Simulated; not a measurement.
# AlRh with Si on a Al site: spectral function in the small cell's zone

Aim: the bands of AlRh with Si on a Al site unfolded onto the small cell's zone, to see what the defect does to them.

Calculated with an electronic-structure code; DFT, r2SCAN, plane-wave PAW, default files, scalar-relativistic.

## Step 1: The host crystal

It takes space group Pm-3m (No. 221, cubic). The conventional cell has a = 2.977 Å, b = 2.977 Å, c = 2.977 Å, α = 90.00°, β = 90.00°, γ = 90.00°. Nearest to Rh lie 8 Al at 2.58 Å. Al has 8 Rh at 2.58 Å nearest. Farther neighbours are not listed.

## Step 2: The host crystal

The perfect host is the reference for the supercell.

Input file input.yaml:

```yaml
crystal:
  lattice:
    - [2.97732247, 0.0, 0.0]
    - [0.0, 2.97732247, 0.0]
    - [0.0, 0.0, 2.97732247]
  atoms:
    - { symbol: Rh, position: [0.5, 0.5, 0.5] }
    - { symbol: Al, position: [0.0, 0.0, 0.0] }
kpoints:
  mp_grid: { grid: [14, 14, 14] }
  band_path:
    path:
      - [[0.0, 0.0, 0.0], [0.0, 0.5, 0.0], [0.5, 0.5, 0.0], [0.0, 0.0, 0.0], [0.5, 0.5, 0.5], [0.0, 0.5, 0.0]]
      - [[0.5, 0.5, 0.5], [0.5, 0.5, 0.0]]
    npoints: 11
scf:
  occupations: { method: fermi_dirac, width: 0.05 }
  n_extra_bands: 12
hamiltonian:
  xc: r2scan
  pseudopotentials: { kind: paw }
output:
  forces: true
  stress: true
  dos:
    projected: true
    de: 0.05
    e_range: [-30, 12]
    nscf_kmesh: { grid: [18, 18, 18] }
  fatbands: true
```

Run with:

```
$ dft run input.yaml --threads 4 --pin off --max-ram 10240MiB --backend cpu --events-out ev --progress --plain --runs-dir out
```

Numbers of over 12 decimals in the logs are rounded to 6 here.

What it wrote:

```text
scf.n_extra_bands = 12 over 10 filled bands (N_el = 20.0): the run solves 22 bands
Engine: dft, x86_64-unknown-linux-gnu
Pseudopotentials: kind: paw
Pseudopotential: Rh, paw, valence charge 17, recommended cutoff 500 eV (meta_gga), Rh.paw
Pseudopotential: Al, paw, valence charge 3, recommended cutoff 500 eV (meta_gga), Al.paw
Functional definition: r2SCAN
  parameter k0 = 0.174
  parameter k1 = 0.065
  parameter a1 = 4.9479
  exchange = r2scan_x(k0 = k0, k1 = k1, a1 = a1)
  correlation = r2scan_c
Crystal: 2 atoms, lattice volume = 26.392 Å³
Basis set: ecut = 500 eV, 691 PW (Γ), exchange–correlation on 96×96×96 points (64 copies of the dense FFT grid, shifted against one another)
Bands: 22, of which v1, the nominal top of the filled ones, is band 10 counted from 1 (9 counted from 0)
Symmetry: 48 space group operations
Space group: Pm-3m (ITA 221), of the structure as read, at distance tolerance 3.0e-5 Å
k-points: 120 of 2744
Non-local potential: Rh, projectors of the file, l = 0: 3, l = 1: 2, l = 2: 2, l = 3: 1
Non-local potential: Al, projectors of the file, l = 0: 2, l = 1: 2, l = 2: 1
PAW form: soft (Blöchl's): semilocal exchange-correlation on the pseudo side does not see the compensation charge
PAW frozen core: Rh, regenerated for the run's functional (the file was generated under x = pbe(κ = 0.804, μ = 0.219515), c = pbe(β = 0.066725))
PAW frozen core: Al, regenerated for the run's functional (the file was generated under x = pbe(κ = 0.804, μ = 0.219515), c = pbe(β = 0.066725))
PAW one-centre angular grid: Rh, 590 points (default); XC on 160 Gauss nodes
PAW one-centre angular grid: Al, 302 points (default); XC on 160 Gauss nodes
Initial density: superposition of atomic densities (neutral atoms: chi_scale 0, normalization atom), corrected by the library's trained network
Initial wavefunctions: pseudopotential atomic-orbital guess
Functional: x = r2scan, c = r2scan; τ floored in thin density (d = 2e-4 eV/Å³)
SCF iter   1: F=—  HF=-6958.001580 eV  |F-HF|=—  |Δ(HF+E_count)|=         —  Δρ=7.77e-3  dr2=1.05e-2  dr2_τ=2.30e-2  ethr=1.77e-3  ⟨swp⟩=5.3  Hψ=12637  notcnv=0  defer=222
preconditioner: auto → none  [insulator: Δε(μ)=0.146 eV  Ē_g=18.735 eV  σ=0.050 eV  W_gap=0.60  n_scr=6 (ndim 8)  ℏωp=25.0 eV  f_vac=0.000  D(μ)=0.28/eV (n_scr^D=0)  ε∞_Penn≈2.8]
SCF iter   2: F=—  HF=-6958.020846 eV  |F-HF|=—  |Δ(HF+E_count)|=   1.93e-2  Δρ=5.25e-3  dr2=3.95e-3  dr2_τ=5.24e-4  ethr=5.25e-5  ⟨swp⟩=2.0  Hψ=5131  notcnv=0  defer=629
SCF iter   3: F=—  HF=-6958.020766 eV  |F-HF|=—  |Δ(HF+E_count)|=   8.00e-5  Δρ=2.90e-3  dr2=2.85e-3  dr2_τ=2.21e-4  ethr=1.98e-5  ⟨swp⟩=2.1  Hψ=3631  notcnv=0  defer=629
SCF iter   4: F=—  HF=-6958.020198 eV  |F-HF|=—  |Δ(HF+E_count)|=   5.68e-4  Δρ=4.50e-4  dr2=4.07e-5  dr2_τ=2.08e-6  ethr=1.43e-5  ⟨swp⟩=1.8  Hψ=2371  notcnv=0  defer=629
SCF iter   5: F=—  HF=-6958.020197 eV  |F-HF|=—  |Δ(HF+E_count)|=   1.32e-6  Δρ=1.57e-4  dr2=2.52e-6  dr2_τ=3.10e-7  ethr=2.03e-7  ⟨swp⟩=2.1  Hψ=2536  notcnv=0  defer=629
SCF iter   6: F=-6958.020198 eV  HF=-6958.020198 eV  |F-HF|=1.29e-8  |Δ(HF+E_count)|=   1.51e-6  Δρ=2.27e-5  dr2=8.27e-8  dr2_τ=7.08e-9  ethr=5.00e-10  ⟨swp⟩=8.1  Hψ=14068  notcnv=0
SCF 1 converged in 6 iterations: F = -6958.020198 eV  dr2 = 8.27e-8
  greatest PAW one-centre occupation: 1.000 electrons in one spin orbital (limit 2), on the Rh atom at site 0 (counted from 0), in its partial waves of l = 1
NSCF: frozen V_eff on 68 k-points
NSCF: frozen V_eff on 220 k-points
SCF converged after 6 iterations
Free energy (F): -6958.020198 eV
Harris-Foulkes:  -6958.020198 eV  (|F-HF|=1.29e-8)
Internal energy: -6958.017593 eV  (E = F + TS)
E sigma→0 (E₀):  -6958.018895 eV
Entropy (-TS):   -0.002605 eV (-1.303 meV/atom)
Fermi energy:    17.047907 eV
--- Per-component energies (eV) ---
  E_band       = -163.111907
  E_kinetic    = 602.748702
  E_local      = -2172.082415  (includes V_loc(G=0)·N_el)
  E_nonlocal   = 364.666356
  E_hartree    = 823.903372
  E_xc         = -256.154085
  E_vxc        = -350.034562  (∫ρ·V_xc dr)
  E_paw        = -4078.224756  (= ΣΔE_a)
  E_vpaw       = -279.546938  (= ΣTr[D̂ρ^β])
  E_aug_tail   = 0.000632  (compensation charges beyond the density's cutoff)
  E_vtau       = 23.339005  (kinetic-family band-sum trace: ∫τ·v_τ [+ j·A + Jᵃ·Aᵃ] dr)
  E_ewald      = -2242.445331
  E_core_change = -0.430067  (= ΣΔE_core)
  E_smearing   = -0.002605  (= −TS)
  E_closure    = -0.000000  (closes the sum)
  Σ components = -6958.020198   (vs F -6958.020198, Δ=0.00e0)
--- Forces (eV/Å), atoms counted from 1 ---
  atom   1  Rh    -0.00000000     0.00000000     0.00000000
  atom   2  Al    -0.00000000     0.00000000    -0.00000000
  max |Σ_I F_I| component: 1.06e-29 eV/Å
--- Stress (GPa, compression-positive) ---
        0.020144      -0.000000       0.000000
       -0.000000       0.020144       0.000000
        0.000000       0.000000       0.020144
  P = ⅓ Tr σ = 0.0201 GPa (0.201 kbar)
--- Band table (eV; the first three rows and the last of 120) ---
  k-point 0: bands = [... 6 lower, 11.8311, 15.1629, 15.1629, 15.1629, 22.4583, 22.4583, 22.4583, 26.9602, ... 8 higher]
  k-point 1: bands = [... 6 lower, 11.8649, 15.0620, 15.0620, 15.1733, 21.8575, 22.6424, 22.6424, 26.7854, ... 8 higher]
  k-point 2: bands = [... 6 lower, 11.9589, 14.7982, 14.7982, 15.2025, 20.6251, 23.1556, 23.1556, 26.3142, ... 8 higher]
  k-point 119: bands = [... 6 lower, 10.7583, 16.5726, 16.5726, 19.3762, 20.0009, 20.0009, 20.0009, 24.0428, ... 8 higher]
```

Wall time 3.9 s (4 threads of AMD EPYC 7B13 (Zen 3), shared host); peak memory 0.5 GiB.

This step gave:

```yaml
free_energy: -6958.0202 eV
energy_at_zero_smearing: -6958.0189 eV
smearing_term_ts: 0.002605 eV
fermi_energy: 17.05 eV
symmetry_operations: 48
pressure: 0.02014 GPa
zero_of_energy: Fermi level
share_of_occupied_states_in_no_projected_shell: 0.0105 of the occupied states in the window
dos_at_the_fermi_level: 0.4119 states/eV/cell
```

Electronic bands along the path, in eV, zero at the Fermi level; # counts the bands kept:

| point | #3 | #4 | #5 | #6 | #7 | #8 | #9 |
| --- | --- | --- | --- | --- | --- | --- | --- |
| Γ | -5.24 | -1.90 | -1.90 | -1.90 | 5.39 | 5.39 | 5.39 |
| 0.55 of the way | -4.83 | -2.89 | -2.89 | -1.78 | 1.44 | 7.59 | 7.59 |
| X | -4.48 | -3.47 | -3.47 | -1.69 | 0.30 | 6.84 | 10.44 |
| 0.45 of the way | -3.98 | -3.32 | -3.28 | -2.36 | 0.19 | 6.29 | 6.77 |
| M | -3.10 | -3.10 | -2.77 | -2.77 | -0.57 | 3.67 | 4.73 |
| 0.45 of the way | -4.23 | -3.48 | -2.80 | -2.61 | 1.70 | 4.07 | 8.46 |
| Γ | -5.24 | -1.90 | -1.90 | -1.90 | 5.39 | 5.39 | 5.39 |
| 0.45 of the way | -4.56 | -3.17 | -3.15 | -3.15 | 3.92 | 3.92 | 5.34 |
| R | -6.31 | -0.49 | -0.49 | 2.31 | 2.94 | 2.94 | 2.94 |
| 0.45 of the way | -5.29 | -2.97 | -2.80 | -0.59 | 0.52 | 5.59 | 6.90 |
| X | -4.48 | -3.47 | -3.47 | -1.69 | 0.30 | 6.84 | 10.44 |
| jump to R | -6.31 | -0.49 | -0.49 | 2.31 | 2.94 | 2.94 | 2.94 |
| 0.45 of the way | -5.55 | -2.82 | -0.53 | 0.68 | 0.68 | 3.56 | 3.62 |
| M | -3.10 | -3.10 | -2.77 | -2.77 | -0.57 | 3.67 | 4.73 |

Of the projections kept (Rh s, Rh d, Al s, Al p, not projected), the largest for each band there; the rest of the weight can lie on other orbitals:

| point | #3 | #4 | #5 | #6 | #7 | #8 | #9 |
| --- | --- | --- | --- | --- | --- | --- | --- |
| Γ | Rh d 0.98 | Rh d 1.00 | Rh d 1.00 | Rh d 1.00 | Al p 0.96 | Al p 0.96 | Al p 0.96 |
| X | Rh d 1.00 | Rh d 0.94 | Rh d 0.94 | Rh d 1.00 | Rh d 0.74 | not projected 1.00 | not projected 1.00 |
| M | Rh d 0.99 | Rh d 0.99 | Al p 0.96 | Al p 0.96 | Rh d 1.00 | Rh s 0.81 | Al s 0.71 |
| Γ | Rh d 0.98 | Rh d 1.00 | Rh d 1.00 | Rh d 1.00 | Al p 0.96 | Al p 0.96 | Al p 0.96 |
| R | Rh d 0.75 | Rh d 1.00 | Rh d 1.00 | Al s 0.99 | not projected 1.00 | not projected 1.00 | not projected 1.00 |
| X | Rh d 1.00 | Rh d 0.94 | Rh d 0.94 | Rh d 1.00 | Rh d 0.74 | not projected 1.00 | not projected 1.00 |

The electronic bands as a text plot (rows in eV, shown from -8.0 to 2.9 only):

```
    2.7 |  *                                 ****         **
    2.3 |   *                *               ****         *
    1.8 |                   *                              *
    1.3 |                                                   *
    0.9 |    *             *                     **
    0.4 |     *****       *                 *     ********
    0.0 |          ***   *                                   *
   -0.5 |             ***                      **  *      *******
   -0.9 |                                  * ** *
   -1.4 |                                   *    *  *      *
   -1.8 |**********             ****       *     *   * ***     *
   -2.3 |  *       *         ****   **    *       *   *     *   *
   -2.8 |   *       ***** **** *     ***           ****
   -3.2 |    *** *********** **       ****          *  **    *
   -3.7 |       **  *     ***                        * ***    * *
   -4.1 |         **        *                         **       *
   -4.6 |    *****     *     **       ****           *  **     **
   -5.0 |****         * **  **********    *         *        **
   -5.5 |    **      *    **               *      ***
   -5.9 |           *                       *    *         **
   -6.4 |      *   *                        *****    *    **
   -6.9 |       ***                        *     **** ****  *
   -7.3 |       *******  *                *          * ***   ***
   -7.8 |      *       ** *              *                      *
         Γ      X      M          Γ            R        X|R     M
```

The DOS has structure finer than the step of the table below, so its rows give means over 1 eV, whole bins alone (the curve runs from -12.9 to 12.0 eV). Peaks (eV: height): total -7.4: 1.71, -5.0: 2.85, -3.4: 3.49, -2.7: 4.04; Rh 4d -5.0: 2.24, -3.4: 3.03, -2.7: 3.55, 0.4: 1.03; Al 3p -5.3: 0.707, 6.8: 0.467, 7.2: 0.557, 9.6: 0.428; Al 3s -7.4: 0.529, 4.3: 0.460; Rh 5s -5.3: 0.108, -2.8: 0.0827, 4.2: 0.369, 8.2: 0.181.

* holds the states left over by the projection beside any projected weight of its own. DOS against E, zero at the Fermi level; means over each step; values in states/eV/cell:

| E (eV) | total | Rh 4d | Al 3p | Al 3s | Rh 5s | Rh 5p* |
| --- | --- | --- | --- | --- | --- | --- |
| -12 | 6.7e-5 | 0 | 9.7e-7 | 2.4e-5 | 4.2e-5 | 0 |
| -11 | 0.0853 | 2.4e-4 | 0.0122 | 0.0289 | 0.0433 | 6.1e-4 |
| -10 | 0.193 | 0.00366 | 0.0550 | 0.0621 | 0.0691 | 0.00273 |
| -9 | 0.299 | 0.0203 | 0.108 | 0.0950 | 0.0699 | 0.00606 |
| -8 | 0.604 | 0.156 | 0.182 | 0.190 | 0.0632 | 0.0126 |
| -7 | 0.869 | 0.432 | 0.171 | 0.234 | 0.0189 | 0.0125 |
| -6 | 0.803 | 0.442 | 0.254 | 0.0600 | 0.0373 | 0.00915 |
| -5 | 2.19 | 1.63 | 0.440 | 0.0468 | 0.0517 | 0.0279 |
| -4 | 1.67 | 1.40 | 0.236 | 0.00578 | 0.0131 | 0.0207 |
| -3 | 3.03 | 2.65 | 0.276 | 0.0214 | 0.0459 | 0.0376 |
| -2 | 1.71 | 1.45 | 0.189 | 0.0146 | 0.0224 | 0.0348 |
| -1 | 0.375 | 0.245 | 0.0915 | 0.00731 | 0.0116 | 0.0197 |
| 0 | 0.656 | 0.421 | 0.179 | 0.0105 | 0.0260 | 0.0187 |
| 1 | 0.763 | 0.364 | 0.286 | 0.0457 | 0.0324 | 0.0352 |
| 2 | 0.448 | 0.134 | 0.216 | 0.0426 | 0.0105 | 0.0450 |
| 3 | 0.288 | 0.0488 | 0.136 | 0.0634 | 0.00367 | 0.0356 |
| 4 | 0.772 | 0.111 | 0.136 | 0.240 | 0.195 | 0.0903 |
| 5 | 0.977 | 0.129 | 0.294 | 0.304 | 0.131 | 0.119 |
| 6 | 0.916 | 0.0885 | 0.379 | 0.204 | 0.103 | 0.141 |
| 7 | 0.989 | 0.0858 | 0.463 | 0.0868 | 0.124 | 0.228 |
| 8 | 0.887 | 0.0557 | 0.377 | 0.0448 | 0.174 | 0.236 |
| 9 | 0.866 | 0.0310 | 0.287 | 0.0383 | 0.125 | 0.384 |
| 10 | 1.07 | 0.0258 | 0.330 | 0.0283 | 0.0772 | 0.608 |
| 11 | 0.640 | 0.0126 | 0.136 | 0.0122 | 0.0500 | 0.429 |

This run's widths, added to any smearing of the DOS itself: Gaussian 0.3 eV, Lorentzian 0.2 eV plus 0.03 an eV of depth. The intensity by binding energy, zero at the Fermi level; values in % of the maximum within 13 eV:

| binding energy (eV) | 21.2 eV | 40.8 eV | 1253.6 eV | 1486.7 eV | 5414.7 eV |
| --- | --- | --- | --- | --- | --- |
| -1.0 | 0.957 | 0.957 | 0.964 | 0.964 | 0.984 |
| -0.5 | 1.48 | 1.48 | 1.49 | 1.49 | 1.53 |
| 0.0 | 5.37 | 5.37 | 5.41 | 5.41 | 5.55 |
| 0.5 | 8.35 | 8.36 | 8.43 | 8.43 | 8.70 |
| 1.0 | 12.2 | 12.2 | 12.3 | 12.3 | 12.6 |
| 1.5 | 21.3 | 21.3 | 21.4 | 21.4 | 21.7 |
| 2.0 | 55.9 | 55.9 | 55.9 | 55.9 | 55.9 |
| 2.5 | 88.9 | 88.9 | 88.9 | 88.9 | 88.7 |
| 3.0 | 88.8 | 88.8 | 88.9 | 88.9 | 88.9 |
| 3.5 | 76.6 | 76.6 | 76.6 | 76.6 | 76.3 |
| 4.0 | 44.8 | 44.8 | 44.8 | 44.8 | 44.5 |
| 4.5 | 54.0 | 54.0 | 53.9 | 53.9 | 53.6 |
| 5.0 | 58.0 | 58.0 | 58.3 | 58.4 | 59.3 |
| 5.5 | 39.6 | 39.7 | 40.3 | 40.4 | 42.3 |
| 6.0 | 19.2 | 19.2 | 19.7 | 19.8 | 21.3 |
| 6.5 | 11.8 | 11.8 | 12.4 | 12.5 | 14.0 |
| 7.0 | 15.5 | 15.4 | 16.7 | 16.8 | 19.6 |
| 7.5 | 16.7 | 16.6 | 18.6 | 18.8 | 23.4 |
| 8.0 | 6.96 | 6.96 | 8.29 | 8.45 | 12.2 |
| 8.5 | 3.51 | 3.52 | 4.57 | 4.70 | 7.99 |
| 9.0 | 2.11 | 2.13 | 3.04 | 3.15 | 6.20 |
| 9.5 | 1.39 | 1.40 | 2.20 | 2.31 | 5.13 |
| 10.0 | 0.966 | 0.973 | 1.67 | 1.77 | 4.33 |
| 10.5 | 0.700 | 0.705 | 1.28 | 1.36 | 3.54 |
| 11.0 | 0.516 | 0.523 | 0.919 | 0.977 | 2.52 |
| 11.5 | - | 0.393 | 0.559 | 0.583 | 1.22 |
| 12.0 | - | 0.317 | 0.383 | 0.392 | 0.635 |
| 12.5 | - | 0.269 | 0.308 | 0.313 | 0.450 |

Maxima picked by a test of local sharpness, so broad peaks and shoulders can be missing; peaks within 0.45 eV of a curve's cut are left out. Valence peaks, by row:

| photon energy (eV) | binding energy (eV) | height (% of the maximum within 13 eV) | main shell | its share (%) |
| --- | --- | --- | --- | --- |
| 21.2 | 7.3 | 18.42 | Rh 4d | 95.68 |
| 21.2 | 4.95 | 58.21 | Rh 4d | 99.22 |
| 21.2 | 3.4 | 78.71 | Rh 4d | 99.63 |
| 21.2 | 2.75 | 100 | Rh 4d | 99.65 |
| 40.8 | 7.3 | 18.39 | Rh 4d | 95.75 |
| 40.8 | 4.95 | 58.27 | Rh 4d | 99.06 |
| 40.8 | 3.4 | 78.73 | Rh 4d | 99.56 |
| 40.8 | 2.75 | 100 | Rh 4d | 99.6 |
| 1254 | 7.35 | 20.27 | Rh 4d | 86.3 |
| 1254 | 5 | 58.54 | Rh 4d | 98.11 |
| 1254 | 3.4 | 78.69 | Rh 4d | 99.19 |
| 1254 | 2.75 | 100 | Rh 4d | 99.18 |
| 1487 | 7.35 | 20.48 | Rh 4d | 85.39 |
| 1487 | 5 | 58.57 | Rh 4d | 98.01 |
| 1487 | 3.4 | 78.68 | Rh 4d | 99.15 |
| 1487 | 2.75 | 100 | Rh 4d | 99.13 |
| 5415 | 7.35 | 24.9 | Rh 4d | 68.93 |
| 5415 | 5 | 59.49 | Rh 4d | 94.7 |
| 5415 | 3.4 | 78.48 | Rh 4d | 97.56 |
| 5415 | 2.75 | 100 | Rh 4d | 97.29 |

Recipe: projected DOS times atomic cross section and asymmetry factor (unpolarised light, 60° from the beam), occupied states only, Fermi edge at 20 K, a Lorentzian width of 0.2 eV growing by 0.03 eV per eV of binding energy, and a resolution of 0.3 eV. Curves are cut 10 eV under the photon energy, above any shell that the free atom's threshold puts out of reach, or at the lower edge of the window: 11.2 eV at 21.2 eV, 12.9 eV at 40.8 eV, 12.9 eV at 1253.6 eV, 12.9 eV at 1486.7 eV and 12.9 eV at 5414.7 eV. Matrix elements of the solid and inelastic losses aren't modelled, nor non-dipole terms, which matter above 3 keV.

How the area divides among the shells (%):

| shell | 21.2 eV | 40.8 eV | 1253.6 eV | 1486.7 eV | 5414.7 eV |
| --- | --- | --- | --- | --- | --- |
| Rh 5s | 0.0 | 0.0 | 0.8 | 0.9 | 4.6 |
| Rh 4d | 98.9 | 98.7 | 96.6 | 96.4 | 89.9 |
| Al 3s | 0.5 | 0.4 | 1.9 | 2.1 | 4.7 |

Cross sections used, in Mb an electron:

| shell | 21.2 eV | 40.8 eV | 1253.6 eV | 1486.7 eV | 5414.7 eV |
| --- | --- | --- | --- | --- | --- |
| Rh 5s | 0.015 | 0.024 | 3.5e-4 | 2.5e-4 | 2.2e-5 |
| Rh 4d | 3.0 | 3.3 | 0.0024 | 0.0015 | 2.4e-5 |
| Al 3s | 0.15 | 0.15 | 5.1e-4 | 3.5e-4 | 1.3e-5 |

The DOS rests on a finite mesh, so a small value at the Fermi level is uncertain. At the Fermi level the DOS is 0.41 states/eV a cell, and on the broadened curves Rh 4d holds 63 % of the total there.

(Part 1 of 3 ends here.)

[Logs are printed without paths, hosts, clocks, repeated set-up lines and the standing remarks that a program may print on its own settings, such as how far it seeks lower states.]

[Hosts, paths, dates, database ids (printed as entryN), source tags and the programs' standing remarks are cut or masked in the printed files.]

[Maps of the electrostatic potential energy from the program leave out the sawtooth potential of an applied field or a dipole correction, so their vacuum need not be flat; work functions include it.]
